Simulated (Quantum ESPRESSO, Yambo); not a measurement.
An input for Yambo 5.3.0 (Mg2Si (Fm-3m)):

```
HF_and_locXC
gw0
dyson
ppa
em1d
rim_cut
RandQpts= 1000000
RandGvec= 1 RL
EXXRLvcs= 76 Ry
VXCRLvcs= 304 Ry
Chimod= "HARTREE"
% BndsRnXp
 1 | 246 |
%
NGsBlkXp= 16 Ry
% LongDrXp
 1 | 1 | 1 |
%
% GbndRnge
 1 | 246 |
%
DysSolver= "n"
ExtendOut
PPAPntXp= 5 eV
% QPkrange
 1 | 1 | 11 | 14 |
 7 | 7 | 11 | 14 |
%
```

```sh
OMP_NUM_THREADS=1 mpirun -n 4 yambo -F gw6.in -J gw6 -C gw6 > gw6.log
```

The stored states that it reads are on a 4×4×4 mesh. Symmetry: Fm-3m, No. 225, cubic system. Conventional cell: a = 6.350 Å, b = 6.350 Å, c = 6.350 Å, α = 90.00°, β = 90.00°, γ = 90.00°. Nearest to Mg lie 4 Si at 2.75 Å. Nearest to Si lie 8 Mg at 2.75 Å. Farther neighbours are not listed.

Estimate wall time and host memory on 4 MPI ranks of Arm Neoverse V2, shared host.

It took 7.6 min; on shared hardware allow 3.8 min to 15 min. Peak host memory was 2.0 GiB.

The screening grows as filled bands × empty bands × pairs of k points, times the square of the screening basis for the matrix.

[Paths, hosts, dates, memory and timing lines, banners, echoed tables and standing remarks are left out of the program output.]

[Logs are printed without paths, hosts, clocks, repeated set-up lines and the standing remarks that a program may print on its own settings, such as how far it seeks lower states.]

[Runs of the session that timed out or met a known fault of the program may be left out.]

[Hosts, paths, dates, database ids (printed as entryN), source tags and the programs' standing remarks are cut or masked in the printed files.]

[This study's Quantum ESPRESSO runs used version 7.5.]
